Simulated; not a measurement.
# The substitutional impurity Rb_Zn in ZnO (P6_3mc) at charge −1, part 2 of 2

How does the lattice of ZnO (P6_3mc) respond to Rb_Zn at charge −1, and which states lie at the filling edge? The model is a cell of 72 host atoms with 1 Zn taken out and 1 Rb put in.

Plane-wave PAW DFT, r2SCAN; relaxation and single points of a defect supercell at fixed charge in a uniform background.

So far: Starting point; Relaxing the atoms, r2SCAN.

## (3) Levels and charges at this geometry

Level of this step: plane-wave PAW DFT, r2SCAN; single point of a charged defect supercell on the structure relaxed with r2SCAN; PAW set soft_1.

The relaxed structure is kept and the sampling changed to a 2×2×2 shifted mesh. This run also reports how far each state near the gap is spread.

The sampling is now a 2×2×2 shifted mesh.

Contents of qm1.point/input.yaml:

```yaml
crystal:
  checkpoint: "../qm1.relax.run"
  host: checkpoint
total_charge: -1
basis:
  ecutwfc: 500
  xc_grid: 2
hamiltonian:
  xc: r2scan
  pseudopotentials: { kind: paw, paw: { folder: soft_1 } }
kpoints:
  mp_grid: { grid: [2, 2, 2], shift: [0.5, 0.5, 0.5] }
scf:
  occupations: { method: fermi_dirac, width: 0.01 }
  max_iter: 100
output:
  forces: true
  eigenvalues: true
  charged_corrections:
    epsilon: [5.3, 5.3, 5.34]
    static_epsilon: [10.07, 10.07, 10.93]
    defect_position: [0.444444, 0.555556, 0.500209]
  eigenstates: { localisation: true }
  populations: true
  band_densities: [{ bands: [v1, v1] }, { bands: [c1, c1] }]
  write_density: true
  write_potential: true
  volumetric_format: npy
  elf: true
checkpoint:
  read: "../qm1.relax.run"
  write: "../qm1.point.run"
  compress: false
  write_wavefunctions: false
  write_every: 100000
```

Command:

```
> dft run input.yaml --threads 4 --pin off --max-ram 15073MiB --backend cpu --events-out ev --progress --plain --runs-dir out
```

Numbers of over 12 decimals in the logs are rounded to 6 here.

The program printed:

```text
[...]
crystal.checkpoint: the structure is that of <dir>, a `relax` run, at its step 8: its result, under r2scan at a charge of -1 e; 72 atoms read, 0 with a starting moment; crystal.structure_sha256 for this input is
[...]
Crystal: 72 atoms, lattice volume = 850.248 Å³
Basis set: ecut = 500 eV, 21561 PW (Γ), exchange–correlation on 144×144×160 points (8 copies of the dense FFT grid, shifted against one another)
Bands: 395, of which v1, the nominal top of the filled ones, is band 323 counted from 1 (322 counted from 0)
Symmetry: 1 space group operations
[...]
k-points: 4 of 8 (time reversal used)
[...]
SCF iter   7: F=-140159.186541 eV  HF=-140159.186541 eV  |F-HF|=3.61e-8  |Δ(HF+E_count)|=   1.33e-8  Δρ=3.00e-6  dr2=7.57e-8  dr2_τ=5.03e-9  ethr=1.55e-11  ⟨swp⟩=7.0  Hψ=10848  notcnv=0
SCF 1 converged in 7 iterations: F = -140159.186541 eV  dr2 = 7.57e-8
[...]
SCF converged after 7 iterations
Free energy (F): -140159.186541 eV
[...]
Internal energy: -140159.186541 eV  (E = F + TS)
E sigma→0 (E₀):  -140159.186541 eV
Fermi energy:    8.158340 eV
[...]
--- Forces (eV/Å), atoms counted from 1 ---
  atom   1  Zn    -0.01221897     0.00605368     0.01543355
  atom   2  Zn     0.00947896    -0.00174540     0.00096426
  [... 3 atoms left out ...]
  atom   6  Zn     0.00425349     0.01529565    -0.01213630
  [... 4 atoms left out ...]
  atom  11  O      0.02314171     0.00229391     0.00963636
  [... 18 atoms left out ...]
  atom  30  Zn     0.01237444    -0.00551591    -0.00522007
  [... 4 atoms left out ...]
  atom  35  O      0.00802088    -0.00160348    -0.02233089
  [... 2 atoms left out ...]
  atom  38  Rb    -0.02940148     0.01771308    -0.03420825
  [... 1 atom left out ...]
  atom  40  O     -0.00720596     0.00232542     0.03183250
  [... 2 atoms left out ...]
  atom  43  O      0.01365831    -0.02593410     0.00534303
  [... 2 atoms left out ...]
  atom  46  Zn     0.01208380     0.00341682    -0.00172087
  [... 15 atoms left out ...]
  atom  62  Zn     0.01078876    -0.01214497    -0.00044431
  [... 7 atoms left out ...]
  atom  70  Zn    -0.00847920    -0.00991606    -0.00747827
  [... 2 atoms left out ...]
  max |Σ_I F_I| component: 4.79e-3 eV/Å
[...]
F Makov-Payne    = n/a  (the rows are of the electrons' constant alone; dft place-levels tells what screens the charge)
[...]
--- Band table (eV) ---
[...]
[... further k-points left out ...]
--- Löwdin populations: 72 sites ---
  site symbol       q [e]
     0     Zn     10.5193
     1     Zn     10.5173
  [... 3 atoms left out ...]
     5     Zn     10.5142
  [... 4 atoms left out ...]
    10      O      7.3361
  [... 18 atoms left out ...]
    29     Zn     10.5138
  [... 4 atoms left out ...]
    34      O      7.3364
  [... 2 atoms left out ...]
    37     Rb      8.2157
  [... 1 atom left out ...]
    39      O      7.3307
  [... 2 atoms left out ...]
    42      O      7.3360
  [... 2 atoms left out ...]
    45     Zn     10.5138
  [... 15 atoms left out ...]
    61     Zn     10.5139
  [... 7 atoms left out ...]
    69     Zn     10.5143
  [... 2 atoms left out ...]
  spilling = 0.009343 (of n_electrons = 646.000000)
--- Band densities, each state counted as filled ---
  window                                       electrons  max residual (eV)  cut levels
  bands: [v1, v1]                               2.000000             1.8e-9           0
  bands: [c1, c1]                               2.000000             3.5e-5           0
```

The job ended after 3.3 min (4 threads of Arm Neoverse V1, shared host; peak memory 7.4 GiB; 13 min of CPU time).

Under r2SCAN at a 2×2×2 shifted mesh the largest force component on this structure is 0.03 eV/Å.

From eigenstates.tsv, first k-point; energies on the run's zero. The participation number counts the atoms that a state is spread over, of 72; bands count from 0.

| spin | band | energy (eV) | occupation | participation | largest share on | share |
| --- | --- | --- | --- | --- | --- | --- |
| both | 317 | 6.734 | 2.00 | 44.3 | O35 | 0.06 |
| both | 318 | 6.814 | 2.00 | 17.9 | O11 | 0.19 |
| both | 319 | 6.862 | 2.00 | 33.6 | O43 | 0.09 |
| both | 320 | 6.912 | 2.00 | 31.3 | O35 | 0.08 |
| both | 321 | 7.038 | 2.00 | 11.5 | O43 | 0.18 |
| both | 322 | 7.128 | 2.00 | 11.7 | O35 | 0.20 |
| both | 323 | 9.749 | 0.00 | 68.7 | O24 | 0.02 |
| both | 324 | 10.566 | 0.00 | 57.4 | Zn29 | 0.03 |
| both | 325 | 10.721 | 0.00 | 58.3 | Zn13 | 0.03 |
| both | 326 | 10.915 | 0.00 | 66.9 | O20 | 0.02 |
| both | 327 | 11.501 | 0.00 | 57.0 | O32 | 0.03 |

Under r2SCAN at the first k-point of a 2×2×2 shifted mesh, the highest filled state is spread over 12 of 72 atoms, and the lowest empty one, 2.62 eV above it, is spread over 69 of 72 atoms.

Löwdin populations of the atoms near the centre, and their excess over far atoms of the same element, which can also hold differences between inequivalent host sites (the log counts sites from 0):

| atom | distance from the centre (Å) | electrons | excess |
| --- | --- | --- | --- |
| Rb38 | 0.22 | 8.216 | - |
| O35 | 2.40 | 7.336 | 0.012 |
| O11 | 2.41 | 7.336 | 0.012 |
| O43 | 2.41 | 7.336 | 0.012 |
| O40 | 2.77 | 7.331 | 0.006 |
| Zn62 | 3.25 | 10.514 | -0.006 |
| Zn30 | 3.25 | 10.514 | -0.006 |
| Zn70 | 3.25 | 10.514 | -0.005 |

Smooth density of the highest filled band in the ac plane at fractional y = 0.556, through the centre, with atoms of Zn and O and Rb within 0.45 Å of it.

Ten steps, logarithmic in the rise over the least value, from '0' (0.00 Å⁻³) to '9' (0.10 Å⁻³), each cell a mean:
```
013200000014530000002310000
000000000001100000000000000
000000000000000000000000000
000000000000000000000000000
000000000000000000000000000
000010000001210000001000000
001221000000000000023210000
023320000000000000013431000
012100000010001000000210000
000000000232133100000000000
013332001354254200123431000
059973011243244211158973001
158851233211011233137862122
211101344310002344211101233
210001344310001333210001112
000000122100000111000000000
000000000000000000000000000
010110000011011000011010000
245552000256664100146453100
257763000379985200157764100
133231000245554100123232100
000000000111011000000000000
000100000000000000000100000
013420000003420000003420000
```
Columns run along a (9.7 Å), rows up along c (10.4 Å). Atoms in or near the plane, at fractional coordinates: Zn at (0.11, 0.00), O at (0.11, 0.19), Zn at (0.11, 0.50), O at (0.11, 0.69), Zn at (0.44, 0.98), O at (0.44, 0.18), Rb at (0.44, 0.52), O at (0.44, 0.77), Zn at (0.78, 0.00), O at (0.78, 0.19), Zn at (0.78, 0.50), O at (0.77, 0.69).

Smooth density of the lowest empty band in the ac plane at fractional y = 0.556, through the centre, with atoms of Zn and O and Rb within 0.45 Å of it.

Ten steps, logarithmic in the rise over the least value, from '_' (0.01 × 1e-2 Å⁻³) to '@' (3.57 × 1e-2 Å⁻³), each cell a mean:
```
----====----::::::::::==++----::::::::----++------::::
::========--::::::::::------::::..::::--======--::::::
--====++====--::::::::::::::::::::::--====++==--::::::
================--..__::--....::--====================
==----::--========::==##%%**::--======----::--==++++++
==::====--::======::++%%@@##----====--::====::::==++++
::++%%@@##::--====::--++++==::--====::++%%@@##----++==
::++@@@@##----==--::........::--==--::++%%@@%%----====
::--++**==::------::________..------::--++**==::--====
==--::::::--==----....----::__::--------::::::--======
====------====--::..::==++==....----====------========
----++**--==----..__::------..__::------==**----------
::::--==::--::::..__..::::..____..::::::--==::::::....
..::------::::....____......__......::::------::......
::--------::::::::::........::::::::::::--------::::::
----------::------::::::::::::----::::::::------------
==--::::::----====--::::..::----==----::::::::--======
--::----::::--====--::::::::::--====--::::--::::--====
..++####++::--====::--####++::--====::--**%%**--::----
..**@@@@**::------::++@@@@##--::----::==%%@@%%==::--::
..--****==..------::--####++::::----::::++##++::::----
--::::::::--------::::::::::::--------::::::::----====
==--::----==------------------------------::--========
==--++++------::------==++------::::----==**======----
```
Columns run along a (9.7 Å), rows up along c (10.4 Å). Atoms in or near the plane, at fractional coordinates: Zn at (0.11, 0.00), O at (0.11, 0.19), Zn at (0.11, 0.50), O at (0.11, 0.69), Zn at (0.44, 0.98), O at (0.44, 0.18), Rb at (0.44, 0.52), O at (0.44, 0.77), Zn at (0.78, 0.00), O at (0.78, 0.19), Zn at (0.78, 0.50), O at (0.77, 0.69).

Electrostatic potential energy in the ac plane at fractional y = 0.556, through the centre, with atoms of Zn and O and Rb within 0.45 Å of it. With pseudopotentials it is smooth inside the atoms' cores, unlike the true potential.

Ten even steps from '_' (-56 eV) to '@' (12 eV), each cell a mean:
```
%%==..__--##@@@@@@%%==____::**@@@@@@@@++..__::**@@@@@@
@@%%**++##@@@@@@@@@@##==--++%%@@@@@@@@%%**++**%%@@@@@@
@@@@@@@@@@@@@@@@@@@@@@%%%%@@@@@@@@@@@@@@@@@@@@@@@@@@@@
@@@@@@@@@@@@@@@@@@@@@@@@@@@@@@@@@@@@@@@@@@@@@@@@@@@@@@
@@@@@@@@@@@@@@@@@@@@%%++==**@@@@@@@@@@@@@@@@@@@@@@@@@@
@@@@%%%%@@@@%%%%%%@@##--::==%%@@%%%%@@@@%%%%@@@@@@%%%%
@@%%==--++@@@@@@@@@@%%**++##@@@@@@@@@@##==--**@@@@%%%%
@@##--::==%%@@@@@@@@@@@@@@@@@@@@@@@@@@**--::++@@@@@@@@
@@@@**++##@@@@@@@@@@@@@@@@@@@@@@@@@@@@@@**++%%@@@@@@@@
@@@@%%%%@@@@@@@@@@@@%%++==**%%@@@@@@@@@@%%%%@@@@@@@@@@
@@**==--++%%@@@@@@%%--____..**@@@@@@@@##==--++%%@@@@@@
%%==____::**@@@@@@%%::______++%%@@@@%%==____..**@@@@@@
%%==..__::##@@@@@@%%**....--##@@@@@@%%++..__::**@@@@@@
@@##++++**@@@@@@@@@@%%%%##%%@@@@@@@@@@%%++++**%%@@@@@@
@@@@@@@@@@@@@@@@@@@@@@@@@@@@@@@@@@@@@@@@@@@@@@@@@@@@@@
@@@@@@@@@@@@@@@@@@@@@@@@@@@@@@@@@@@@@@@@@@@@@@@@@@@@@@
@@@@@@@@@@@@@@@@@@@@@@@@@@@@@@@@@@@@@@@@@@@@@@@@@@@@@@
@@@@%%%%@@@@@@%%%%@@@@@@@@@@@@@@%%%%@@@@@@%%@@@@@@%%%%
@@##====**@@@@%%%%@@%%++==**@@@@%%%%@@%%++==++%%@@%%%%
@@**--::++@@@@@@@@@@##--::==%%@@@@@@@@##==::==%%@@@@@@
@@%%**++%%@@@@@@@@@@@@++++##@@@@@@@@@@@@**++##@@@@@@@@
@@@@%%%%@@@@@@@@@@@@@@@@%%@@@@@@@@@@@@@@%%%%%%@@@@@@@@
@@**----++%%@@@@@@@@%%++++**%%@@@@@@@@##==::==##@@@@@@
##--____::##@@@@@@%%==..__::**@@@@@@%%==____..++@@@@@@
```
Columns run along a (9.7 Å; values clipped at the 3rd and 97th percentile), rows up along c (10.4 Å). Atoms in or near the plane, at fractional coordinates: Zn at (0.11, 0.00), O at (0.11, 0.19), Zn at (0.11, 0.50), O at (0.11, 0.69), Zn at (0.44, 0.98), O at (0.44, 0.18), Rb at (0.44, 0.52), O at (0.44, 0.77), Zn at (0.78, 0.00), O at (0.78, 0.19), Zn at (0.78, 0.50), O at (0.77, 0.69).

From the caveats of place-levels on the r2SCAN run of this state at a 2×2×2 shifted mesh, each cut to its opening words:

- charge −1: it parts from the run at its places by a charge that spreads by about 2.4 Å along one vector (1.5 Å or more is wide), by its potential at epsilon [5.3, 5.3, [...]
- charge −1: the far atoms show a dipole or second moment of the defect's charge, for which the correction takes or leaves out 0.061 eV: further moments aren't read, and [...]
- charge −1: its displacements don't fall off away from the defect: farther atoms stand 0.049 Å off the host's places

## (4) Summary of results

| Item | Value |
| --- | --- |
| charge | −1 |
| total moment | none, the run has no spin polarisation |
| energy gained in the first finished relaxation of this state as set up | 8.27 eV, from the randomly displaced start |
| largest displacement from the ideal sites | 0.80 Å |
| neighbours of Rb38 | O 2.49, O 2.49, O 2.49, O 2.55, Zn 3.19, Zn 3.19, Zn 3.19 Å |
| move of Rb38 off its site | 0.23 Å |
| highest filled state at the first k-point | spread over 12 of 72 atoms |
| lowest empty state at the first k-point | 2.62 eV above it, spread over 69 of 72 atoms |

**Reading.** At charge −1 the cell relaxes by 8.27 eV from its start (a figure that depends in part on that start) in its first finished relaxation; after the last one (r2SCAN) atoms stand up to 0.80 Å from the ideal sites; at the first k-point the highest filled state is spread over 12 of 72 atoms and the lowest empty one lies 2.62 eV above it. place-levels (r2SCAN) holds charge −1 at 0 μB, and puts (0/−1) at 0.20 eV above the valence top, with a gap of 1.23 eV. The energy fell by 8.272 eV from the randomly displaced start; against the sites as typed, O40 ends farthest off, by 0.80 Å, once the mean shift is taken out. Against a neutral run at the same places, place-levels reads the difference in charge as wide (2.42 Å where it is widest against the cell, wide from 1.46 Å); the carrier so read can be that of either run. What this leaves open: r2SCAN makes the gap too small and tends to spread out bound carriers.

[Logs are printed without paths, hosts, clocks, repeated set-up lines and the standing remarks that a program may print on its own settings, such as how far it seeks lower states.]

[Hosts, paths, dates, database ids (printed as entryN), source tags and the programs' standing remarks are cut or masked in the printed files.]

[A defect's name tells the site on which it was built; relaxed atoms can leave that site.]

[For some hosts the program warned that the k-mesh of the response run may be too coarse for force constants and the static dielectric constant; such warnings are not shown here.]
